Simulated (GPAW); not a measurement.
# Quasiparticle gap of C (Fd-3m) in GPAW

How does a plane-wave GW calculation on C (Fd-3m) run from the first input to the gap?

Main program and level: GPAW 26.7.0; LDA and many-body steps on it, plane waves.

**What was measured.**

- Gap 5.47 eV: experimental band gap used as input; bulk crystal (quoted in “Enhanced Electron Emission Performance and Air‐Surface Stability in ScO‐Terminated Diamond for Thermionic Energy Converters”, 2024, pmc:11600692).

- Gap 5.5 eV: band gap, experimental literature value; bulk crystal (quoted in “Fermi level pinning by defects can explain the large reported carbon 1s binding energy variations in diamond”, 2019, arxiv:1902.02958).

Report form: the programs' logs are mostly left out.

## 1. The structure

Symmetry: Fd-3m, No. 227, cubic system. The conventional cell has a = 3.567 Å, b = 3.567 Å, c = 3.567 Å, α = 90.00°, β = 90.00°, γ = 90.00°. Nearest to C lie 4 C at 1.54 Å.

The cell and positions come from the Crystallography Open Database and are kept as given unless a step says otherwise.

## 2. Ground state

This step: GPAW 26.7.0; DFT, LDA, plane waves, PAW.

The ground-state density comes first.

Input file run.py:

```python
import json
import numpy as np
from gpaw.mpi import world
from ase import Atoms
from gpaw import GPAW, PW, FermiDirac

atoms = Atoms(['C', 'C'],
    cell=[[0.0000000000, 1.7833700000, 1.7833700000],
      [1.7833700000, 0.0000000000, 1.7833700000],
      [1.7833700000, 1.7833700000, 0.0000000000]],
    scaled_positions=[[0.0000000000, 0.0000000000, 0.0000000000],
      [0.2500000000, 0.2500000000, 0.2500000000]],
    pbc=(True, True, True))
calc = GPAW(mode=PW(600),
    xc='LDA',
    kpts={'size': (12, 12, 12), 'gamma': True},
    occupations=FermiDirac(0.001),
    nbands=-7,
    convergence={'density': 1e-6, 'bands': -3},
    maxiter=100,
    txt='gs.txt')
atoms.calc = calc
res = {'energy': atoms.get_potential_energy()}
kpts = calc.get_ibz_k_points()
res['kpts'] = kpts
res['eigenvalues'] = [calc.get_eigenvalues(kpt=k) for k in range(len(kpts))]
res['n_electrons'] = calc.get_number_of_electrons()
calc.write('gs.gpw')

if world.rank == 0:
    with open('result.json', 'w') as f:
        json.dump(res, f, default=lambda x: x.tolist())
```

On the command line:

```sh
$ mpirun -n 4 gpaw python run.py
```

Run time: 4.2 s. Hardware: 4 MPI ranks of Arm Neoverse V1, shared host; peak memory 0.56 GiB; 17 s of CPU time.

This step gave:

| Property | Result |
| --- | --- |
| total energy | -20.26 eV |
| gap | 4.126 eV |
| k of the valence top | 0, 0, 0 |
| k of the conduction bottom | 0.3333, 0.3333, 0 |
| least direct gap | 5.548 eV |

The gap is indirect, with the least direct gap 1.42 eV higher.

## 3. Bands along the symmetry lines

Levels along a band path, at the cheap level, show where the edges lie and whether the meshes to come will hold them.

Input file run.py:

```python
import json
import numpy as np
from gpaw.mpi import world
from gpaw import GPAW

path = [[0.000000, 0.000000, 0.000000],
    [0.062500, 0.000000, 0.062500],
    [0.125000, 0.000000, 0.125000],
    [0.187500, 0.000000, 0.187500],
    [0.250000, 0.000000, 0.250000],
    [0.312500, 0.000000, 0.312500],
    [0.375000, 0.000000, 0.375000],
    [0.437500, 0.000000, 0.437500],
    [0.500000, 0.000000, 0.500000],
    [0.515625, 0.031250, 0.515625],
    [0.531250, 0.062500, 0.531250],
    [0.546875, 0.093750, 0.546875],
    [0.562500, 0.125000, 0.562500],
    [0.578125, 0.156250, 0.578125],
    [0.593750, 0.187500, 0.593750],
    [0.609375, 0.218750, 0.609375],
    [0.625000, 0.250000, 0.625000],
    [0.375000, 0.375000, 0.750000],
    [0.328125, 0.328125, 0.656250],
    [0.281250, 0.281250, 0.562500],
    [0.234375, 0.234375, 0.468750],
    [0.187500, 0.187500, 0.375000],
    [0.140625, 0.140625, 0.281250],
    [0.093750, 0.093750, 0.187500],
    [0.046875, 0.046875, 0.093750],
    [0.000000, 0.000000, 0.000000],
    [0.062500, 0.062500, 0.062500],
    [0.125000, 0.125000, 0.125000],
    [0.187500, 0.187500, 0.187500],
    [0.250000, 0.250000, 0.250000],
    [0.312500, 0.312500, 0.312500],
    [0.375000, 0.375000, 0.375000],
    [0.437500, 0.437500, 0.437500],
    [0.500000, 0.500000, 0.500000],
    [0.500000, 0.468750, 0.531250],
    [0.500000, 0.437500, 0.562500],
    [0.500000, 0.406250, 0.593750],
    [0.500000, 0.375000, 0.625000],
    [0.500000, 0.343750, 0.656250],
    [0.500000, 0.312500, 0.687500],
    [0.500000, 0.281250, 0.718750],
    [0.500000, 0.250000, 0.750000],
    [0.500000, 0.218750, 0.718750],
    [0.500000, 0.187500, 0.687500],
    [0.500000, 0.156250, 0.656250],
    [0.500000, 0.125000, 0.625000],
    [0.500000, 0.093750, 0.593750],
    [0.500000, 0.062500, 0.562500],
    [0.500000, 0.031250, 0.531250],
    [0.500000, 0.000000, 0.500000]]
calc = GPAW('gs.gpw').fixed_density(kpts=path,
    symmetry='off',
    nbands=14,
    convergence={'bands': 10},
    txt='bands.txt')
res = {}
kpts = calc.get_ibz_k_points()
res['kpts'] = kpts
res['eigenvalues'] = [calc.get_eigenvalues(kpt=k) for k in range(len(kpts))]
res['n_electrons'] = calc.get_number_of_electrons()

if world.rank == 0:
    with open('result.json', 'w') as f:
        json.dump(res, f, default=lambda x: x.tolist())
```

On the command line:

```sh
$ mpirun -n 4 gpaw python run.py
```

Wall time 3.6 s (4 MPI ranks); peak memory 0.49 GiB; 14 s of CPU time.

This step gave:

```yaml
gap: 4.102 eV
k_of_the_valence_top: 0, 0, 0
k_of_the_conduction_bottom: 0.375, 0, 0.375
least_direct_gap: 5.548 eV
```

The gap is 4.102 eV, −0.024 eV from the run before at this level.

Electronic bands along the path, in eV, zero at the top of the highest filled band; v1 is the highest filled band, c1 the lowest empty one:

```
    point      v4      v3     v2     v1     c1     c2     c3     c4
        Γ  -21.32    0.00   0.00   0.00   5.55   5.55   5.55  13.55
  halfway  -19.04   -4.41  -4.12  -4.12   4.42  10.19  11.49  11.49
        X  -12.62  -12.62  -6.29  -6.29   4.71   4.71  16.63  16.63
  halfway  -12.52  -12.36  -7.58  -6.05   4.94   6.61  15.96  16.31
        U  -12.78  -11.60  -9.36  -5.36   5.62  10.66  14.24  15.54
jump to K  -12.78  -11.60  -9.36  -5.36   5.62  10.66  14.24  15.54
  halfway  -18.77   -6.43  -5.56  -1.74   8.09   8.62   9.99  13.64
        Γ  -21.32    0.00   0.00   0.00   5.55   5.55   5.55  13.55
  halfway  -19.61   -6.54  -1.74  -1.74   7.73   7.73   8.19  14.60
        L  -15.49  -13.37  -2.79  -2.79   8.39   8.39   9.01  15.42
  halfway  -14.48  -12.33  -6.26  -4.69   8.18   9.45  13.04  14.72
        W  -11.79  -11.79  -8.36  -8.36  10.45  10.45  12.34  12.34
  halfway  -12.27  -12.27  -7.33  -7.33   6.81   6.81  15.44  15.44
        X  -12.62  -12.62  -6.29  -6.29   4.71   4.71  16.63  16.63
```

## 4. Empty states on the mesh, 6×6×6 mesh, 57 bands

The sums over transitions need many empty states on a uniform mesh; this step solves for them.

Input file run.py:

```python
import json
import numpy as np
from gpaw.mpi import world
from gpaw import GPAW

calc = GPAW('gs.gpw').fixed_density(kpts={'size': (6, 6, 6), 'gamma': True},
    parallel={'domain': 1, 'band': 1},
    txt='nscf.txt')
calc.diagonalize_full_hamiltonian(nbands=57)
calc.write('full.gpw', mode='all')
res = {}
kpts = calc.get_ibz_k_points()
res['kpts'] = kpts
res['eigenvalues'] = [calc.get_eigenvalues(kpt=k) for k in range(len(kpts))]
res['n_electrons'] = calc.get_number_of_electrons()

if world.rank == 0:
    with open('result.json', 'w') as f:
        json.dump(res, f, default=lambda x: x.tolist())
```

On the command line:

```sh
$ mpirun -n 4 gpaw python run.py
```

The job ended after 3.5 s (4 MPI ranks; peak memory 0.48 GiB; 13 s of CPU time).

Numbers from this step:

```
gap                                                           : 4.126 eV
k of the valence top                                          : 0, 0, 0
k of the conduction bottom                                    : 0.3333, 0.3333, 0
least direct gap                                              : 5.548 eV
k points computed                                             : 16
lowest point of the top converged band, above the valence top : 121.4912 eV
```

On this mesh the gap is 4.126 eV.

## 5. Screening and self-energy, 6×6×6 mesh, 47 bands, screening to 150 eV

Now the one-shot GW correction: screening in the RPA, then the self-energy of the levels asked for.

This step: G0W0 on LDA, plane waves, PAW.

Input file run.py:

```python
import json
import numpy as np
from gpaw.mpi import world
from gpaw.response.g0w0 import G0W0

gw = G0W0('full.gpw',
    filename='gw',
    kpts=[0, 5],
    bands=(2, 6),
    ecut=150,
    nbands=47,
    integrate_gamma='WS',
    ppa=True)
gw.calculate()
res = {mode: {k: v for k, v in r.items() if k != 'sigma_eskwn'}
       for mode, r in gw.all_results.items()}

if world.rank == 0:
    with open('result.json', 'w') as f:
        json.dump(res, f, default=lambda x: x.tolist())
```

On the command line:

```sh
$ mpirun -n 4 gpaw python run.py
```

Run time: 12 s. Hardware: 4 MPI ranks; peak memory 0.8 GiB; 48 s of CPU time.

This step gave:

* G0W0 gap on the points computed: 5.401 eV
* least direct G0W0 gap on the computed points: 7.251 eV
* Z at the valence top: 0.8303
* Z at the conduction bottom: 0.8402
* starting gap on the mesh: 4.126 eV
* k of the valence top: 0, 0, 0
* k of the conduction bottom: 0.3333, 0.3333, 0

The gap on the mesh goes from 4.13 eV to 5.40 eV, a correction of +1.28 eV.

Limits: finite bands, cutoff and mesh; coarse k mesh. v1 is the top filled band, c1 the lowest empty one. The levels before and after the correction (eV, zero at the valence-band top of each column):

```
           conduction bottom  valence top
Kohn-Sham               4.13         0.00
     G0W0               5.40         0.00
```

```
                           level  energy (eV)
Kohn-Sham                Γ v2-v1        0.000
Kohn-Sham                Γ c1-c2        5.548
Kohn-Sham  (0.333 0.333 0) v2-v1       -5.308
Kohn-Sham     (0.333 0.333 0) c1        4.126
Kohn-Sham     (0.333 0.333 0) c2        7.663
     G0W0                Γ v2-v1        0.000
     G0W0                Γ c1-c2        7.251
     G0W0  (0.333 0.333 0) v2-v1       -5.707
     G0W0     (0.333 0.333 0) c1        5.401
     G0W0     (0.333 0.333 0) c2        8.947
```

## 6. Where the time went

Times are wall times on 4 MPI ranks of Arm Neoverse V1, shared host, good to a factor of about two.

```
                          step   time  share  memory (GiB)
                  ground state  4.2 s   18 %          0.56
bands along the symmetry lines  3.6 s   15 %          0.49
      empty states on the mesh  3.5 s   15 %          0.48
     screening and self-energy   12 s   52 %           0.8
```

## 7. Outcome

```yaml
lda_gap: 4.10 eV, indirect
g0w0_gap_on_the_mesh: 5.40 eV
g0w0_gap_over_the_zone_rigid_shift: 5.38 eV
gw_settings: 6×6×6 mesh, 47 bands, screening to 150 eV, Godby-Needs plasmon pole
known_limits: not at the basis limit; coarse k mesh
```

What this shows: G0W0 moves the gap on the mesh from 4.13 eV to 5.40 eV (+1.28 eV), with Z of 0.83 and 0.84 at the edges. The mesh misses the band edges by 0.02 eV in all; a rigid shift gives 5.38 eV for the zone. Only 2 of the mesh's irreducible points were corrected, so a valley elsewhere could overtake. The dearest step here is «screening and self-energy». Against experiment, by G0W0@LDA: the gap of 5.38 eV lies −0.09 eV from the measured 5.47 eV (kind not stated, quoted 2024); the gap of 5.38 eV lies −0.12 eV from the measured 5.5 eV (kind not stated, quoted 2019). The calculation has static nuclei and no excitons; a measured gap holds zero-point and thermal motion, which mostly lowers it. Bands and cutoff are finite, so the gap is not at the basis limit. The miss can reach some tenths of an eV and take either sign; the mesh is an error of its own. These stock PAW sets were not made for GW. In the G0W0 run levels were corrected at 2 k points alone, so a gap called «on the mesh» is the least over those, and an edge elsewhere would be missed. The 6×6×6 mesh is coarse for this cell, which bears on the long-range parts of exchange and screening.

[Paths, hosts, dates, memory and timing lines, banners, echoed tables and standing remarks are left out of the program output.]

[Logs are printed without paths, hosts, clocks, repeated set-up lines and the standing remarks that a program may print on its own settings, such as how far it seeks lower states.]

[Runs of the session that timed out or met a known fault of the program may be left out.]

[Hosts, paths, dates, database ids (printed as entryN), source tags and the programs' standing remarks are cut or masked in the printed files.]
